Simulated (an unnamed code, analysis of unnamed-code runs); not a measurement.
# Be_Al in AlP (F-43m), charge −1, part 2 of 2

One charge state (−1) of a substitutional impurity in AlP (F-43m), run in a cell of 64 host atoms with 1 Al taken out and 1 Be put in.

unnamed code; plane-wave PAW DFT, PBE; relaxation and single points of a defect supercell at fixed charge in a uniform background.

So far: Starting point; Geometry, PBE.

## 3. Levels and charges at this geometry

Level of this step: plane-wave PAW DFT, PBE; single point of a charged defect supercell on the structure relaxed with PBE (unnamed code).

Defect states can disperse in a cell of this size, so the energy is taken again at a 2×2×2 shifted mesh, on the relaxed structure. This run also reports how far each state near the gap is spread.

The sampling is now a 2×2×2 shifted mesh.

File qm1.point/input.yaml:

```yaml
crystal:
  checkpoint: "../qm1.relax_smeared.run"
  host: checkpoint
total_charge: -1
basis:
  ecutwfc: 420
  xc_grid: 2
hamiltonian:
  xc: pbe
kpoints:
  mp_grid: { grid: [2, 2, 2], shift: [0.5, 0.5, 0.5] }
scf:
  occupations: { method: fermi_dirac, width: 0.01 }
  max_iter: 80
output:
  forces: true
  eigenvalues: true
  charged_corrections:
    epsilon: 8.12
    static_epsilon: 10.38
    defect_position: [0.5, 0.5, 0.5]
  eigenstates: { localisation: true }
  populations: true
  band_densities: [{ bands: [v1, v1] }, { bands: [c1, c1] }]
  write_density: true
  write_potential: true
  volumetric_format: npy
checkpoint:
  read: "../qm1.relax_smeared.run"
  write: "../qm1.point.run"
  compress: false
  write_wavefunctions: false
  write_every: 100000
```

Run with:

```sh
$ dft run input.yaml --threads 4 --pin off --max-ram 8478MiB --backend cpu --events-out ev --progress --plain --runs-dir out
```

Numbers of over 12 decimals in the logs are rounded to 6 here.

Log:

```text
[...]
Warning: at least one further symmetry operation maps every atom of the structure, as the run holds it, onto an atom to within 4.01e-5 (fractional), and is not used: no operation is sought that the atoms, as the run holds them, miss by more than 2.00e-5, [...]
crystal.checkpoint: the structure is that of <dir>, a `relax` run, at its step 4: its result, under pbe at a charge of -1 e; 64 atoms read, 0 with a starting moment; crystal.structure_sha256 for this input is
[...]
Crystal: 64 atoms, lattice volume = 1336.253 Å³
Basis set: ecut = 420 eV, 26001 PW (Γ), exchange–correlation on 150×150×150 points (8 copies of the dense FFT grid, shifted against one another)
Bands: 192, of which v1, the nominal top of the filled ones, is band 128 counted from 1 (127 counted from 0)
Symmetry: 1 space group operations
[...]
k-points: 4 of 8 (time reversal used)
[...]
iter 1 solved again at ethr=3.24e-5 eV; its pass at ethr=3.10e-3 eV (dr2=8.30e-2 eV) is discarded
[...]
SCF iter   6: F=-40971.055099 eV  HF=-40971.055099 eV  |F-HF|=1.02e-7  |Δ(HF+E_count)|=   7.02e-6  Δρ=2.28e-6  dr2=8.42e-8  ethr=3.91e-11  ⟨swp⟩=15.0  Hψ=6922  notcnv=0
SCF 1 converged in 6 iterations: F = -40971.055099 eV  dr2 = 8.42e-8
[...]
SCF converged after 6 iterations
Free energy (F): -40971.055099 eV
[...]
Internal energy: -40971.055099 eV  (E = F + TS)
E sigma→0 (E₀):  -40971.055099 eV
Fermi energy:    5.734808 eV
[...]
--- Forces (eV/Å), atoms counted from 1 ---
  atom   1  Al    -0.00026109    -0.00005819    -0.00062372
  atom   2  Al     0.00050652    -0.00386838     0.00293145
  [... 5 atoms left out ...]
  atom   8  P      0.03247980     0.03226695    -0.03223424
  [... 3 atoms left out ...]
  atom  12  Al    -0.01185767    -0.00034506     0.01210107
  [... 14 atoms left out ...]
  atom  27  Al    -0.01237939     0.01180735    -0.00055197
  [... 3 atoms left out ...]
  atom  31  P      0.03251778    -0.03228593     0.03251217
  [... 2 atoms left out ...]
  atom  34  Al    -0.00021267    -0.01228560     0.01170086
  [... 7 atoms left out ...]
  atom  42  Al     0.00062161     0.01219910     0.01160021
  [... 1 atom left out ...]
  atom  44  Al     0.01212315     0.00050995     0.01191105
  [... 1 atom left out ...]
  atom  46  P     -0.03266882    -0.03201116    -0.03243558
  [... 6 atoms left out ...]
  atom  53  P     -0.03225491     0.03212955     0.03232431
  [... 3 atoms left out ...]
  atom  57  Be    -0.00013231    -0.00000524    -0.00014817
  [... 7 atoms left out ...]
  max |Σ_I F_I| component: 6.58e-6 eV/Å
--- Charged-cell corrections in eV (Makov–Payne, q = -1.000 e, ε = 8.120 of the electrons, 10.380 with the ions) ---
[...]
E_corr1          = +0.228406  (monopole, q²α_M/2εL)
  F Makov-Payne    = n/a  (the rows are of the electrons' constant alone; dft place-levels tells what screens the charge)
[...]
--- Band table (eV) ---
[...]
[... further k-points left out ...]
--- Löwdin populations: 64 sites ---
  site symbol       q [e]
     0     Al      2.6171
     1     Al      2.6183
  [... 5 atoms left out ...]
     7      P      5.5677
  [... 3 atoms left out ...]
    11     Al      2.6222
  [... 14 atoms left out ...]
    26     Al      2.6222
  [... 3 atoms left out ...]
    30      P      5.5677
  [... 2 atoms left out ...]
    33     Al      2.6222
  [... 7 atoms left out ...]
    41     Al      2.6222
  [... 1 atom left out ...]
    43     Al      2.6222
  [... 1 atom left out ...]
    45      P      5.5677
  [... 6 atoms left out ...]
    52      P      5.5677
  [... 3 atoms left out ...]
    56     Be      0.6199
  [... 7 atoms left out ...]
  spilling = 0.008542 (of n_electrons = 256.000000)
--- Band densities, each state counted as filled ---
  window                                       electrons  max residual (eV)  cut levels
  bands: [v1, v1]                               2.000000             3.5e-9           4
  bands: [c1, c1]                               2.000000             1.2e-4           4
```

It took 40 s on 4 threads of Intel Xeon Platinum 8488C (Sapphire Rapids), shared host; peak memory 4.5 GiB; 2.6 min of CPU time.

The column dr2 measures how far the density is from self-consistency, as an energy; F and HF (Harris–Foulkes) agree once it is small.

Under PBE at a 2×2×2 shifted mesh the largest force component on this structure is 0.03 eV/Å.

States next to the filling edge at the first k-point, on the run's own zero (eigenstates.tsv). The participation number counts the atoms that a state is spread over, of 64; bands count from 0.

```
spin  band  energy (eV)  occupation  participation  largest share on  share
both   122        4.115        2.00           23.3                P8   0.14
both   123        4.316        2.00           44.0               P16   0.04
both   124        4.360        2.00           41.3               P46   0.05
both   125        4.360        2.00           41.3               P53   0.05
both   126        4.644        2.00           45.7               P46   0.05
both   127        4.644        2.00           45.6               P53   0.06
both   128        6.828        0.00           60.6              Al10   0.02
both   129        6.828        0.00           60.6              Al36   0.02
both   130        6.833        0.00           60.3               Al1   0.02
both   131        7.497        0.00           61.1               Al9   0.02
both   132        7.497        0.00           61.1              Al17   0.02
```

Under PBE at the first k-point of a 2×2×2 shifted mesh, the highest filled state is spread over 46 of 64 atoms, and the lowest empty one, 2.18 eV above it, is spread over 61 of 64 atoms.

Valence electrons by atom (Löwdin), nearest atoms first, with the excess over far atoms of the same element, which can also hold differences between inequivalent host sites (the log counts sites from 0):

```
atom  distance from the centre (Å)  electrons  excess
Be57                          0.01      0.620       -
  P8                          2.24      5.568   0.220
 P46                          2.24      5.568   0.220
 P31                          2.24      5.568   0.220
 P53                          2.25      5.568   0.220
Al12                          3.83      2.622   0.005
Al42                          3.83      2.622   0.005
Al27                          3.83      2.622   0.005
```

Smooth density of the highest filled band in the ac plane at fractional y = 0.500, through the centre, with atoms of Al and Be within 0.45 Å of it.

Ten steps, logarithmic in the rise over the least value, from '_' (0.00 × 1e-3 Å⁻³) to '@' (3.87 × 1e-3 Å⁻³), each cell a mean:
```
--++****==--..____..--==++**++::--++**++==::..__..::==++****==
++**####**++==::::==++**####**==++######**++--..--==**######**
==**########**====++########**==++**######**++--++**######**++
::==**########**++########**==::--++**######**++**##%%##**++--
..::==++######++++**##**++==--....--++**####**++**####**++--..
____::--++**++----==**++--::______..::==++++----==****==--..__
__..--==++**++====**####**==::__..--++**####++--==****++--::__
..--++**######++**%%@@%%%%##++::--**##%%@@@@%%****######**==::
--++**##%%##**++**%%@@@@@@%%##++**%%@@@@@@%%##++++########**==
++**######**++--==**%%@@@@@@@@%%%%@@@@@@%%##++----++########++
==**##****++--..::==**%%@@@@@@@@@@@@@@%%##++--..::==++******++
::--++==--::..____..--**##@@@@%%%%@@%%##++::..____..--==++==::
::==**++==--..__..--++**%%@@@@@@@@@@@@##**==::__..::==++**++==
++**####**++==::--++##%%@@@@@@@@@@@@@@@@%%**==::::++**######++
==**########++==++##%%@@@@@@%%####@@@@@@@@%%**====**##%%##**++
::==**######**++**%%@@@@@@%%**==++##%%@@@@@@##****########++--
..::==++**##**++**%%%%%%##**==..::++**##%%%%##++**####**++--::
____::--++**++----++##**==--..____::--++****==::--++++==::..__
__..--==******==--++**++==::..____::--++****++--++****++==::__
..--++**######**++######**++--..::==**######**++**######**==::
--++**######**++++**######**++--==**########**++**########**==
++**######**++----++**######**==++########**==::==++**######**
==**##****==--....--==****##**==++**##**++==::..::--++**####++
::==++++==::..____..::--++++==::::==++==--..______..--==++++--
```
Columns run along a (11.0 Å), rows up along c (11.0 Å). Atoms in or near the plane, at fractional coordinates: Al at (0.00, 0.00), Al at (0.25, 0.25), Al at (0.00, 0.50), Al at (0.25, 0.75), Al at (0.50, 0.00), Al at (0.75, 0.25), Be at (0.50, 0.50), Al at (0.75, 0.75).

Smooth density of the lowest empty band in the ac plane at fractional y = 0.500, through the centre, with atoms of Al and Be within 0.45 Å of it.

Ten steps, logarithmic in the rise over the least value, from '_' (0.11 × 1e-3 Å⁻³) to '@' (1.87 × 1e-3 Å⁻³), each cell a mean:
```
==##@@@@%%%%########%%%%@@%%##==++%%@@%%%%########%%%%@@@@%%++
%%@@@@@@@@%%%%####%%%%@@@@@@@@%%%%@@@@@@@@%%######%%@@@@@@@@%%
@@@@@@@@@@@@%%%%%%%%@@@@@@@@@@@@@@@@@@@@@@@@%%%%%%@@@@@@@@@@@@
%%%%@@@@@@@@@@@@@@@@@@@@@@@@%%%%%%%%@@@@@@@@@@@@@@@@@@@@@@%%%%
####%%%%@@@@@@%%%%@@@@@@%%%%######%%%%@@@@@@@@%%@@@@@@@@%%%%##
######%%%%@@%%****##@@@@%%############%%@@@@##**##@@@@%%######
######%%%%@@%%##**%%@@@@%%############%%@@@@##**##@@@@%%%%####
##%%%%@@@@@@@@@@@@@@@@@@%%%%########%%%%@@@@@@@@@@@@@@@@%%%%##
%%%%@@@@@@@@@@@@@@@@@@@@@@%%######%%%%@@@@@@@@@@@@@@@@@@@@@@%%
%%@@@@@@@@@@%%%%##%%%%%%%%%%########%%%%%%%%%%##%%%%@@@@@@@@@@
##%%@@@@@@%%%%########%%##############%%##########%%%%@@@@@@##
__++%%@@%%%%##################++**##################%%%%@@##--
--##%%@@%%%%##################**##################%%%%@@@@%%++
%%@@@@@@@@%%%%######%%%%%%##########%%%%%%########%%@@@@@@@@%%
%%@@@@@@@@@@%%%%%%%%%%@@@@%%######%%%%@@@@%%%%%%%%@@@@@@@@@@%%
%%%%@@@@@@@@@@@@@@@@@@@@@@%%########%%@@@@@@@@@@@@@@@@@@@@%%%%
####%%%%@@@@@@%%%%@@@@@@%%##########%%%%@@@@%%%%%%@@@@@@%%%%##
######%%%%@@%%****##@@@@%%############%%@@%%****##@@@@%%######
######%%@@@@@@####%%@@@@%%##########%%%%@@@@####%%@@@@%%%%####
%%%%%%@@@@@@@@@@@@@@@@@@@@%%%%%%%%%%%%@@@@@@@@@@@@@@@@@@@@%%%%
%%%%@@@@@@@@@@%%%%@@@@@@@@@@@@%%%%@@@@@@@@@@@@%%@@@@@@@@@@@@%%
@@@@@@@@@@@@%%%%%%%%@@@@@@@@@@@@@@@@@@@@@@%%%%##%%%%@@@@@@@@@@
##%%@@@@@@%%%%######%%@@@@@@%%####@@@@@@%%%%######%%%%@@@@@@%%
..**%%@@%%%%########%%%%%%%%**__--##%%%%%%##########%%%%@@%%--
```
Columns run along a (11.0 Å), rows up along c (11.0 Å). Atoms in or near the plane, at fractional coordinates: Al at (0.00, 0.00), Al at (0.25, 0.25), Al at (0.00, 0.50), Al at (0.25, 0.75), Al at (0.50, 0.00), Al at (0.75, 0.25), Be at (0.50, 0.50), Al at (0.75, 0.75).

Valence density in the ac plane at fractional y = 0.500, through the centre, with atoms of Al and Be within 0.45 Å of it. It is the smooth field of the valence electrons, not physical close to the nuclei.

Ten even steps from '0' (0.02 e/Å³) to '9' (0.23 e/Å³), each cell a mean:
```
2476410000146752367521000125763
6897531111357986788642111246897
5677754334677765667765333567776
2345777668886432235688767887532
0123688557974210013588656875310
0012575224763100002476323664200
0013586324863100012577323774200
1135798668985321124799767986421
3457777667887643357898666777643
6788653223578876789864322457887
4797521001257998898642100136885
2376310000135873587421000025752
2476410000246885687531000125763
6897532112468998898753111246897
5677764345788865568876434567776
2246788778997532235799877887532
0124688547975210013689646985310
0012575223763100002476223664200
0013586335863100012477424774200
1134788778975311124689867875321
3456776556776543346777655677643
6788643223467876788754222357887
4797521001247875588631000136885
2376310000136732257521000024752
```
Columns run along a (11.0 Å), rows up along c (11.0 Å). Atoms in or near the plane, at fractional coordinates: Al at (0.00, 0.00), Al at (0.25, 0.25), Al at (0.00, 0.50), Al at (0.25, 0.75), Al at (0.50, 0.00), Al at (0.75, 0.25), Be at (0.50, 0.50), Al at (0.75, 0.75).

From the caveats of place-levels on the PBE run of this state at a 2×2×2 shifted mesh, each cut to its opening words:

- charge −1: how wide its charge is, is not read beside other atoms or cores, and a band state would take no correction

## 4. What came out

* charge: −1
* total moment: none, the run has no spin polarisation
* energy gained in the first finished relaxation of this state as set up: 1.26 eV, from the randomly displaced start
* largest displacement from the ideal sites: 0.14 Å
* neighbours of Be57: P 2.24, P 2.24, P 2.24, P 2.24, Al 3.84, Al 3.84, Al 3.84, Al 3.84, Al 3.84, Al 3.84, Al 3.84, Al 3.84, Al 3.84, Al 3.84 Å
* move of Be57 off its site: 0.00 Å
* highest filled state at the first k-point: spread over 46 of 64 atoms
* lowest empty state at the first k-point: 2.18 eV above it, spread over 61 of 64 atoms

What this shows: At charge −1 the cell relaxes by 1.26 eV from its start (a figure that depends in part on that start) in its first finished relaxation; after the last one (PBE) atoms stand up to 0.14 Å from the ideal sites; at the first k-point the highest filled state is spread over 46 of 64 atoms and the lowest empty one lies 2.18 eV above it. place-levels (PBE) holds charge −1 at 0 μB, and puts (0/−1) at 0.10 eV above the valence top, with a gap of 1.63 eV. The energy fell by 1.262 eV from the randomly displaced start; against the sites as typed, P53 ends farthest off, by 0.14 Å, once the mean shift is taken out. Against a neutral run at the same places, place-levels reads the difference in charge as wide (3.96 Å where it is widest against the cell, wide from 1.91 Å); the carrier so read can be that of either run. Limits: PBE makes the gap too small and tends to spread out bound carriers.

[Logs are printed without paths, hosts, clocks, repeated set-up lines and the standing remarks that a program may print on its own settings, such as how far it seeks lower states.]

[Hosts, paths, dates, database ids (printed as entryN), source tags and the programs' standing remarks are cut or masked in the printed files.]

[A defect's name tells the site on which it was built; relaxed atoms can leave that site.]

[For some hosts the program warned that the k-mesh of the response run may be too coarse for force constants and the static dielectric constant; such warnings are not shown here.]
